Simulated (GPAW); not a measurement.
An input for GPAW 26.7.0 (CuI (F-43m)):

```python
import json
import numpy as np
from gpaw.mpi import world
from gpaw.response.g0w0 import G0W0

gw = G0W0('full.gpw',
    filename='gw',
    kpts=[0],
    bands=(7, 11),
    ecut=150,
    nbands=232,
    integrate_gamma='WS',
    ppa=True)
gw.calculate()
res = {mode: {k: v for k, v in r.items() if k != 'sigma_eskwn'}
       for mode, r in gw.all_results.items()}

if world.rank == 0:
    with open('result.json', 'w') as f:
        json.dump(res, f, default=lambda x: x.tolist())
```

The database entry behind the starting cell differs from later determinations by our own check (about 0.15 % long (mineral sample)), so it need not match the best structure at ambient conditions.

```sh
mpirun -n 8 gpaw python run.py
```

The stored states that it reads are on a 4×4×4 mesh. The structure is cubic, space group F-43m (No. 216). Conventional cell: a = 6.063 Å, b = 6.063 Å, c = 6.063 Å, α = 90.00°, β = 90.00°, γ = 90.00°. Nearest to Cu lie 4 I at 2.63 Å. Nearest to I lie 4 Cu at 2.63 Å. Farther neighbours and most contacts between anions are not listed.

Estimate wall time and host memory on 8 MPI ranks of Arm Neoverse V2, shared host.

It took 44 s; on shared hardware allow 22 s to 89 s. Peak host memory was 2.6 GiB.

The screening grows as filled bands × empty bands × pairs of k points, times the square of the screening basis for the matrix.

[Paths, hosts, dates, memory and timing lines, banners, echoed tables and standing remarks are left out of the program output.]

[Logs are printed without paths, hosts, clocks, repeated set-up lines and the standing remarks that a program may print on its own settings, such as how far it seeks lower states.]

[Runs of the session that timed out or met a known fault of the program may be left out.]

[Hosts, paths, dates, database ids (printed as entryN), source tags and the programs' standing remarks are cut or masked in the printed files.]
